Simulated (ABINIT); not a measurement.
# LiBr (Fm-3m): a self-consistent loop beyond G0W0, cycle by cycle, part 2 of 3

Wanted: G0W0 and self-consistent gaps of LiBr (Fm-3m), with the cost of the cycles.

ABINIT 10.8.3; PBE and many-body steps on it, plane waves. Known limits of the many-body steps: not at the basis limit; no spin-orbit coupling; coarse k mesh.

So far. Step 4 (G0W0): The gap on the mesh goes from 4.94 eV to 7.07 eV, a correction of +2.13 eV. Step 5 (QSGW, cycle 1): Against G0W0 in ABINIT (4×4×4 mesh, 141 bands, screening to 190.5 eV, Godby-Needs plasmon pole), the gap moves by +0.486 eV.

## (6) Screening, 4×4×4 mesh, 141 bands, screening to 190.5 eV

This step: RPA screening on PBE, plane waves, norm-conserving pseudopotentials.

Contents of run.abi:

```
acell 3*1.0 Angstrom
rprim 
  0.000000000000 2.750650000000 2.750650000000
  2.750650000000 0.000000000000 2.750650000000
  2.750650000000 2.750650000000 0.000000000000
ntypat 2
znucl 3 35
natom 2
typat 1 2
xred 
  0.000000000000 0.000000000000 0.000000000000
  0.500000000000 0.500000000000 0.500000000000
pp_dirpath "pseudos"
pseudos "Li.upf, Br.upf"
ecut 33
ngkpt 4 4 4
nshiftk 1
shiftk 0 0 0
kptopt 1
chksymbreak 0
istwfk *1
occopt 1
irdwfk 1
optdriver 3
nband 141
ecuteps 7
inclvkb 2
awtr 1
symchi 1
gwcalctyp 28
mbpt_sciss 2.803 eV
nqptdm 1
qptdm 
  0 0 0
indata_prefix "in"
outdata_prefix "out"
tmpdata_prefix "tmp"
```

On the command line:

```sh
OMP_NUM_THREADS=1 mpirun -n 4 abinit run.abi > log
```

Log:

```text
.Version 10.8.3 of ABINIT. v10.8.2 released Aug 2026.

 Symmetries : space group Fm -3 m (#225); Bravais cF (face-center cubic)
[... echo of the input left out ...]
== DATASET  1 ==================================================================
-   mpi_nproc: 4, omp_nthreads: 1 (-1 if OMP is not activated)

--- !DatasetInfo
iteration_state: {dtset: 1, }
dimensions: {natom: 2, nkpt: 8, mband: 141, nsppol: 1, nspinor: 1, nspden: 1, mpw: 2637, }
cutoff_energies: {ecut:  33.0, pawecutdg:  -1.0, }
electrons: {nelect:   1.00000000E+01, charge:   0.00000000E+00, occopt:   1.00000000E+00, tsmear:   1.00000000E-02, }

 SCREENING: Calculation of the susceptibility and dielectric matrices

 Based on a program developped by R.W. Godby, V. Olevano, G. Onida, and L. Reining.
 Incorporated in ABINIT by V. Olevano, G.-M. Rignanese, and M. Torrent.
.Using double precision arithmetic ; gwpc =  8

[... cell and pseudopotentials left out ...]
--------------------------------------------------------------------------------

 ==== K-mesh for the wavefunctions ====
 Number of points in the irreducible wedge :     8
[... list of points left out ...]
 Together with 48 symmetry operations and time-reversal symmetry
 yields    64 points in the full Brillouin Zone.

 ==== Q-mesh for the screening function ====
 Number of points in the irreducible wedge :     8
[... list of points left out ...]
 Together with 48 symmetry operations and time-reversal symmetry
 yields    64 points in the full Brillouin Zone.

 setmesh: FFT mesh size selected  =    27x   27x   27
          total number of points  =        19683

 vcoul_init : cutoff-mode = AUXILIARY_FUNCTION
 q-points for optical limit:   1
     1)      0.000010    0.000020    0.000030

 Dielectric matrix will be calculated only for some
 selected q points provided by the user through the input variables
 nqptdm and qptdm

- screening: taking advantage of time-reversal symmetry
- Maximum band index for partially occupied states nbvw = 5
- Remaining bands to be divided among processors   nbcw = 136
- Number of bands treated by each node ~34

 rdqps: reading QP wavefunctions of the previous step
        looking for file in_QPS
 file not found, 1st iteration initialized with KS eigenelements

 screening : performing a first self-consistency
 update of the energies in W by a scissor operator
 applying a scissor operator of [eV] :   2.803

 Number of electrons calculated from density =   10.0000; Expected =   10.0000
 average of density, n =  0.035601
 r_s =    1.8857
 omega_plasma =   18.2008 [eV]

 calculating chi0 at frequencies [eV] :
  1    0.000000E+00    0.000000E+00
  2    0.000000E+00    1.820075E+01

--------------------------------------------------------------------------------
  q-point number  1        q = ( 0.000000, 0.000000, 0.000000) [r.l.u.]
--------------------------------------------------------------------------------
[... chi0 elements left out ...]
 For q-point:  0.000010 0.000020 0.000030
  dielectric constant =   2.7926
  dielectric constant without local fields =   3.2031

  Average fulfillment of the sum rule on Im[epsilon] for q-point    1 :     97.97  [%]
[... wings left out ...]
== END DATASET(S) ==============================================================
================================================================================

 -outvars: echo values of variables after computation  --------
           etotal      0.0000000000E+00
            nband         141
             nkpt           8
          spgroup         225
 [... the other variables as echoed above ...]

 Calculation completed.
```

Run time: 5.2 s. Hardware: 4 MPI ranks of Intel Xeon Platinum 8259CL at 2.50GHz (Skylake/Cascade Lake), shared host; peak memory 0.46 GiB.

Numbers from this step:

```
ε∞ with local fields, on this mesh, along the program's q direction : 2.793
the same without local fields                                       : 3.203
plasma frequency                                                    : 18.20 eV
plane waves in the screening matrix                                 : 259
```

This screening uses the functional's bands under a rigid shift, the mean opening of the cycle before.

## (7) Screening, 4×4×4 mesh, 141 bands, screening to 190.5 eV

This step: RPA screening on PBE from quasiparticle energies and orbitals, plane waves, norm-conserving pseudopotentials.

Edit run.abi of step 6 so:

```diff
@@ -29,7 +29,13 @@
 symchi 1
+irdqps 1
 gwcalctyp 28
-mbpt_sciss 2.803 eV
-nqptdm 1
+nqptdm 7
 qptdm 
-  0 0 0
+  0.2500000000 0.0000000000 0.0000000000
+  0.5000000000 0.0000000000 0.0000000000
+  0.2500000000 0.2500000000 0.0000000000
+  0.5000000000 0.2500000000 0.0000000000
+  -0.2500000000 0.2500000000 0.0000000000
+  0.5000000000 0.5000000000 0.0000000000
+  -0.2500000000 0.5000000000 0.2500000000
 indata_prefix "in"
```

Contents of mrgscr.stdin:

```
2
merged
q0_SCR
out_SCR
1
```

On the command line:

```sh
OMP_NUM_THREADS=1 mpirun -n 4 abinit run.abi > log; mrgscr < mrgscr.stdin
```

Log:

```text
.Version 10.8.3 of ABINIT. v10.8.2 released Aug 2026.

 Symmetries : space group Fm -3 m (#225); Bravais cF (face-center cubic)
[... echo of the input left out ...]
== DATASET  1 ==================================================================
-   mpi_nproc: 4, omp_nthreads: 1 (-1 if OMP is not activated)

--- !DatasetInfo
iteration_state: {dtset: 1, }
dimensions: {natom: 2, nkpt: 8, mband: 141, nsppol: 1, nspinor: 1, nspden: 1, mpw: 2637, }
cutoff_energies: {ecut:  33.0, pawecutdg:  -1.0, }
[...]
q-point number  1        q = ( 0.250000, 0.000000, 0.000000) [r.l.u.]
--------------------------------------------------------------------------------
[... chi0 elements left out ...]
  Average fulfillment of the sum rule on Im[epsilon] for q-point    2 :    113.64  [%]

--------------------------------------------------------------------------------
  q-point number  2        q = ( 0.500000, 0.000000, 0.000000) [r.l.u.]
--------------------------------------------------------------------------------
[... chi0 elements left out ...]
  Average fulfillment of the sum rule on Im[epsilon] for q-point    3 :    106.23  [%]

 [... 5 further q-points ...]
```

Wall time 22 s (4 MPI ranks); peak memory 0.77 GiB; 87 s of CPU time.

Numbers from this step:

| Quantity | Value |
| --- | --- |
| plasma frequency | 18.20 eV |
| plane waves in the screening matrix | 259 |

This screening reads the quasiparticle levels of the cycle before.

## (8) QSGW, cycle 2

The corrected levels of the last cycle go back in.

This step: QSGW on PBE, plane waves, norm-conserving pseudopotentials.

Edit run.abi of step 7 so:

```diff
@@ -23,12 +23,10 @@
 irdwfk 1
-optdriver 3
+optdriver 4
 nband 141
-ecuteps 7
-inclvkb 2
-awtr 1
-symchi 1
-irdqps 1
 gwcalctyp 28
-nqptdm 7
-qptdm 
+ecutsigx 33
+symsigma 0
+nkptgw 8
+kptgw 
+  0.0000000000 0.0000000000 0.0000000000
   0.2500000000 0.0000000000 0.0000000000
@@ -40,2 +38,16 @@
   -0.2500000000 0.5000000000 0.2500000000
+bdgw 
+  1 15
+  1 15
+  1 15
+  1 15
+  1 15
+  1 15
+  1 15
+  1 15
+ecuteps 7
+irdscr 1
+ppmodel 1
+irdqps 1
+rhoqpmix 0.3
 indata_prefix "in"
```

On the command line:

```sh
OMP_NUM_THREADS=1 mpirun -n 4 abinit run.abi > log
```

Log:

```text
.Version 10.8.3 of ABINIT. v10.8.2 released Aug 2026.

 Symmetries : space group Fm -3 m (#225); Bravais cF (face-center cubic)
[... echo of the input left out ...]
== DATASET  1 ==================================================================
-   mpi_nproc: 4, omp_nthreads: 1 (-1 if OMP is not activated)

--- !DatasetInfo
iteration_state: {dtset: 1, }
dimensions: {natom: 2, nkpt: 8, mband: 141, nsppol: 1, nspinor: 1, nspden: 1, mpw: 2637, }
cutoff_energies: {ecut:  33.0, pawecutdg:  -1.0, }
[...]
.  kptgw no:  3; Maximum DeltaE = (  -1.863  -0.152) for band index:  2
[...]
.  kptgw no:  7; Maximum DeltaE = (  -1.762  -0.008) for band index:  2
.  kptgw no:  8; Maximum DeltaE = (  -1.907  -0.063) for band index:  2

== END DATASET(S) ==============================================================
================================================================================

 -outvars: echo values of variables after computation  --------
           etotal      0.0000000000E+00
            nband         141
             nkpt           8
          spgroup         225
 [... the other variables as echoed above ...]

 Calculation completed.
```

It took 8 min on 4 MPI ranks; peak memory 1.2 GiB; 32 min of CPU time.

This step gave:

```
quasiparticle gap on the mesh                         : 7.939 eV
gap of the density functional on the mesh             : 4.938 eV
k of the valence top                                  : 0, 0, 0
k of the conduction bottom                            : 0, 0, 0
least direct quasiparticle gap on the computed points : 7.939 eV
```

Against the cycle before, the gap moves by +0.380 eV.

## (9) Screening, 4×4×4 mesh, 141 bands, screening to 190.5 eV

This step: RPA screening on PBE, plane waves, norm-conserving pseudopotentials.

Contents of run.abi:

```
acell 3*1.0 Angstrom
rprim 
  0.000000000000 2.750650000000 2.750650000000
  2.750650000000 0.000000000000 2.750650000000
  2.750650000000 2.750650000000 0.000000000000
ntypat 2
znucl 3 35
natom 2
typat 1 2
xred 
  0.000000000000 0.000000000000 0.000000000000
  0.500000000000 0.500000000000 0.500000000000
pp_dirpath "pseudos"
pseudos "Li.upf, Br.upf"
ecut 33
ngkpt 4 4 4
nshiftk 1
shiftk 0 0 0
kptopt 1
chksymbreak 0
istwfk *1
occopt 1
irdwfk 1
optdriver 3
nband 141
ecuteps 7
inclvkb 2
awtr 1
symchi 1
gwcalctyp 28
mbpt_sciss 3.182 eV
nqptdm 1
qptdm 
  0 0 0
indata_prefix "in"
outdata_prefix "out"
tmpdata_prefix "tmp"
```

Log:

```text
.Version 10.8.3 of ABINIT. v10.8.2 released Aug 2026.

 Symmetries : space group Fm -3 m (#225); Bravais cF (face-center cubic)
[... echo of the input left out ...]
== DATASET  1 ==================================================================
-   mpi_nproc: 4, omp_nthreads: 1 (-1 if OMP is not activated)

--- !DatasetInfo
iteration_state: {dtset: 1, }
dimensions: {natom: 2, nkpt: 8, mband: 141, nsppol: 1, nspinor: 1, nspden: 1, mpw: 2637, }
cutoff_energies: {ecut:  33.0, pawecutdg:  -1.0, }
[...]
[... chi0 elements left out ...]
 For q-point:  0.000010 0.000020 0.000030
  dielectric constant =   2.7394
  dielectric constant without local fields =   3.1313

  Average fulfillment of the sum rule on Im[epsilon] for q-point    1 :     98.92  [%]
[... wings left out ...]
== END DATASET(S) ==============================================================
================================================================================

 -outvars: echo values of variables after computation  --------
           etotal      0.0000000000E+00
            nband         141
             nkpt           8
          spgroup         225
 [... the other variables as echoed above ...]

 Calculation completed.
```

The job ended after 5.2 s (4 MPI ranks; peak memory 0.47 GiB; 19 s of CPU time).

This step gave:

| Item | Value |
| --- | --- |
| ε∞ with local fields, on this mesh, along the program's q direction | 2.739 |
| the same without local fields | 3.131 |
| plasma frequency | 18.20 eV |
| plane waves in the screening matrix | 259 |

This screening uses the functional's bands under a rigid shift, the mean opening of the cycle before.

## (10) Screening, 4×4×4 mesh, 141 bands, screening to 190.5 eV

This step: RPA screening on PBE from quasiparticle energies and orbitals, plane waves, norm-conserving pseudopotentials.

Edit run.abi of step 9 so:

```diff
@@ -29,7 +29,13 @@
 symchi 1
+irdqps 1
 gwcalctyp 28
-mbpt_sciss 3.182 eV
-nqptdm 1
+nqptdm 7
 qptdm 
-  0 0 0
+  0.2500000000 0.0000000000 0.0000000000
+  0.5000000000 0.0000000000 0.0000000000
+  0.2500000000 0.2500000000 0.0000000000
+  0.5000000000 0.2500000000 0.0000000000
+  -0.2500000000 0.2500000000 0.0000000000
+  0.5000000000 0.5000000000 0.0000000000
+  -0.2500000000 0.5000000000 0.2500000000
 indata_prefix "in"
```

mrgscr.stdin is that of step 7.

On the command line:

```sh
OMP_NUM_THREADS=1 mpirun -n 4 abinit run.abi > log; mrgscr < mrgscr.stdin
```

Log:

```text
.Version 10.8.3 of ABINIT. v10.8.2 released Aug 2026.

 Symmetries : space group Fm -3 m (#225); Bravais cF (face-center cubic)
[... echo of the input left out ...]
== DATASET  1 ==================================================================
-   mpi_nproc: 4, omp_nthreads: 1 (-1 if OMP is not activated)

--- !DatasetInfo
iteration_state: {dtset: 1, }
dimensions: {natom: 2, nkpt: 8, mband: 141, nsppol: 1, nspinor: 1, nspden: 1, mpw: 2637, }
cutoff_energies: {ecut:  33.0, pawecutdg:  -1.0, }
[...]
q-point number  1        q = ( 0.250000, 0.000000, 0.000000) [r.l.u.]
--------------------------------------------------------------------------------
[... chi0 elements left out ...]
  Average fulfillment of the sum rule on Im[epsilon] for q-point    2 :    115.43  [%]

--------------------------------------------------------------------------------
  q-point number  2        q = ( 0.500000, 0.000000, 0.000000) [r.l.u.]
--------------------------------------------------------------------------------
[... chi0 elements left out ...]
  Average fulfillment of the sum rule on Im[epsilon] for q-point    3 :    107.96  [%]

 [... 5 further q-points ...]
```

The job ended after 21 s (4 MPI ranks; peak memory 0.77 GiB; 82 s of CPU time).

Numbers from this step:

```
plasma frequency                    : 18.20 eV
plane waves in the screening matrix : 259
```

This screening reads the quasiparticle levels of the cycle before.

## (11) QSGW, cycle 3

This step: QSGW on PBE, plane waves, norm-conserving pseudopotentials.

Edit run.abi of step 10 so:

```diff
@@ -23,12 +23,10 @@
 irdwfk 1
-optdriver 3
+optdriver 4
 nband 141
-ecuteps 7
-inclvkb 2
-awtr 1
-symchi 1
-irdqps 1
 gwcalctyp 28
-nqptdm 7
-qptdm 
+ecutsigx 33
+symsigma 0
+nkptgw 8
+kptgw 
+  0.0000000000 0.0000000000 0.0000000000
   0.2500000000 0.0000000000 0.0000000000
@@ -40,2 +38,16 @@
   -0.2500000000 0.5000000000 0.2500000000
+bdgw 
+  1 15
+  1 15
+  1 15
+  1 15
+  1 15
+  1 15
+  1 15
+  1 15
+ecuteps 7
+irdscr 1
+ppmodel 1
+irdqps 1
+rhoqpmix 0.3
 indata_prefix "in"
```

On the command line:

```sh
OMP_NUM_THREADS=1 mpirun -n 4 abinit run.abi > log
```

Log:

```text
.Version 10.8.3 of ABINIT. v10.8.2 released Aug 2026.

 Symmetries : space group Fm -3 m (#225); Bravais cF (face-center cubic)
[... echo of the input left out ...]
== DATASET  1 ==================================================================
-   mpi_nproc: 4, omp_nthreads: 1 (-1 if OMP is not activated)

--- !DatasetInfo
iteration_state: {dtset: 1, }
dimensions: {natom: 2, nkpt: 8, mband: 141, nsppol: 1, nspinor: 1, nspden: 1, mpw: 2637, }
cutoff_energies: {ecut:  33.0, pawecutdg:  -1.0, }
[...]
.  kptgw no:  3; Maximum DeltaE = (   0.401  -0.007) for band index:  2
[...]
.  kptgw no:  7; Maximum DeltaE = (   0.209  -0.022) for band index:  2
.  kptgw no:  8; Maximum DeltaE = (   0.254  -0.057) for band index:  2

== END DATASET(S) ==============================================================
================================================================================

 -outvars: echo values of variables after computation  --------
           etotal      0.0000000000E+00
            nband         141
             nkpt           8
          spgroup         225
 [... the other variables as echoed above ...]

 Calculation completed.
```

Wall time 7.6 min (4 MPI ranks); peak memory 1.2 GiB.

Numbers from this step:

```yaml
quasiparticle_gap_on_the_mesh: 8.093 eV
gap_of_the_density_functional_on_the_mesh: 4.938 eV
k_of_the_valence_top: 0, 0, 0
k_of_the_conduction_bottom: 0, 0, 0
least_direct_quasiparticle_gap_on_the_computed_points: 8.093 eV
```

Against the cycle before, the gap moves by +0.154 eV.

## (12) Screening, 4×4×4 mesh, 141 bands, screening to 190.5 eV

This step: RPA screening on PBE, plane waves, norm-conserving pseudopotentials.

Contents of run.abi:

```
acell 3*1.0 Angstrom
rprim 
  0.000000000000 2.750650000000 2.750650000000
  2.750650000000 0.000000000000 2.750650000000
  2.750650000000 2.750650000000 0.000000000000
ntypat 2
znucl 3 35
natom 2
typat 1 2
xred 
  0.000000000000 0.000000000000 0.000000000000
  0.500000000000 0.500000000000 0.500000000000
pp_dirpath "pseudos"
pseudos "Li.upf, Br.upf"
ecut 33
ngkpt 4 4 4
nshiftk 1
shiftk 0 0 0
kptopt 1
chksymbreak 0
istwfk *1
occopt 1
irdwfk 1
optdriver 3
nband 141
ecuteps 7
inclvkb 2
awtr 1
symchi 1
gwcalctyp 28
mbpt_sciss 3.332 eV
nqptdm 1
qptdm 
  0 0 0
indata_prefix "in"
outdata_prefix "out"
tmpdata_prefix "tmp"
```

Log:

```text
.Version 10.8.3 of ABINIT. v10.8.2 released Aug 2026.

 Symmetries : space group Fm -3 m (#225); Bravais cF (face-center cubic)
[... echo of the input left out ...]
== DATASET  1 ==================================================================
-   mpi_nproc: 4, omp_nthreads: 1 (-1 if OMP is not activated)

--- !DatasetInfo
iteration_state: {dtset: 1, }
dimensions: {natom: 2, nkpt: 8, mband: 141, nsppol: 1, nspinor: 1, nspden: 1, mpw: 2637, }
cutoff_energies: {ecut:  33.0, pawecutdg:  -1.0, }
[...]
[... chi0 elements left out ...]
 For q-point:  0.000010 0.000020 0.000030
  dielectric constant =   2.7193
  dielectric constant without local fields =   3.1043

  Average fulfillment of the sum rule on Im[epsilon] for q-point    1 :     99.29  [%]
[... wings left out ...]
== END DATASET(S) ==============================================================
================================================================================

 -outvars: echo values of variables after computation  --------
           etotal      0.0000000000E+00
            nband         141
             nkpt           8
          spgroup         225
 [... the other variables as echoed above ...]

 Calculation completed.
```

Wall time 4.8 s (4 MPI ranks); peak memory 0.5 GiB; 18 s of CPU time.

Numbers from this step:

```yaml
eps_infinity_with_local_fields_on_this_mesh_along_the_program_s_q_direction: 2.719
the_same_without_local_fields: 3.104
plasma_frequency: 18.20 eV
plane_waves_in_the_screening_matrix: 259
```

This screening uses the functional's bands under a rigid shift, the mean opening of the cycle before.

## (13) Screening, 4×4×4 mesh, 141 bands, screening to 190.5 eV

This step: RPA screening on PBE from quasiparticle energies and orbitals, plane waves, norm-conserving pseudopotentials.

Edit run.abi of step 12 so:

```diff
@@ -29,7 +29,13 @@
 symchi 1
+irdqps 1
 gwcalctyp 28
-mbpt_sciss 3.332 eV
-nqptdm 1
+nqptdm 7
 qptdm 
-  0 0 0
+  0.2500000000 0.0000000000 0.0000000000
+  0.5000000000 0.0000000000 0.0000000000
+  0.2500000000 0.2500000000 0.0000000000
+  0.5000000000 0.2500000000 0.0000000000
+  -0.2500000000 0.2500000000 0.0000000000
+  0.5000000000 0.5000000000 0.0000000000
+  -0.2500000000 0.5000000000 0.2500000000
 indata_prefix "in"
```

mrgscr.stdin is that of step 10.

On the command line:

```sh
OMP_NUM_THREADS=1 mpirun -n 4 abinit run.abi > log; mrgscr < mrgscr.stdin
```

Log:

```text
.Version 10.8.3 of ABINIT. v10.8.2 released Aug 2026.

 Symmetries : space group Fm -3 m (#225); Bravais cF (face-center cubic)
[... echo of the input left out ...]
== DATASET  1 ==================================================================
-   mpi_nproc: 4, omp_nthreads: 1 (-1 if OMP is not activated)

--- !DatasetInfo
iteration_state: {dtset: 1, }
dimensions: {natom: 2, nkpt: 8, mband: 141, nsppol: 1, nspinor: 1, nspden: 1, mpw: 2637, }
cutoff_energies: {ecut:  33.0, pawecutdg:  -1.0, }
[...]
q-point number  1        q = ( 0.250000, 0.000000, 0.000000) [r.l.u.]
--------------------------------------------------------------------------------
[... chi0 elements left out ...]
  Average fulfillment of the sum rule on Im[epsilon] for q-point    2 :    115.81  [%]

--------------------------------------------------------------------------------
  q-point number  2        q = ( 0.500000, 0.000000, 0.000000) [r.l.u.]
--------------------------------------------------------------------------------
[... chi0 elements left out ...]
  Average fulfillment of the sum rule on Im[epsilon] for q-point    3 :    108.17  [%]

 [... 5 further q-points ...]
```

It took 20 s on 4 MPI ranks; peak memory 0.77 GiB; 80 s of CPU time.

Numbers from this step:

| Item | Value |
| --- | --- |
| plasma frequency | 18.20 eV |
| plane waves in the screening matrix | 259 |

This screening reads the quasiparticle levels of the cycle before.

(Continued in part 3 of 3.)

[Paths, hosts, dates, memory and timing lines, banners, echoed tables and standing remarks are left out of the program output.]

[Logs are printed without paths, hosts, clocks, repeated set-up lines and the standing remarks that a program may print on its own settings, such as how far it seeks lower states.]

[Runs of the session that timed out or met a known fault of the program may be left out.]

[Hosts, paths, dates, database ids (printed as entryN), source tags and the programs' standing remarks are cut or masked in the printed files.]

[G0W0 gaps are taken among the corrected bands and points alone; a level outside them can change the order at an edge.]

[Where the unnamed code stands beside ABINIT at settings called matched, ABINIT's density can come from a denser mesh and the files from another edition; pairs whose starting gaps differed by over 0.03 eV were left out, so agreement reads better than it is.]
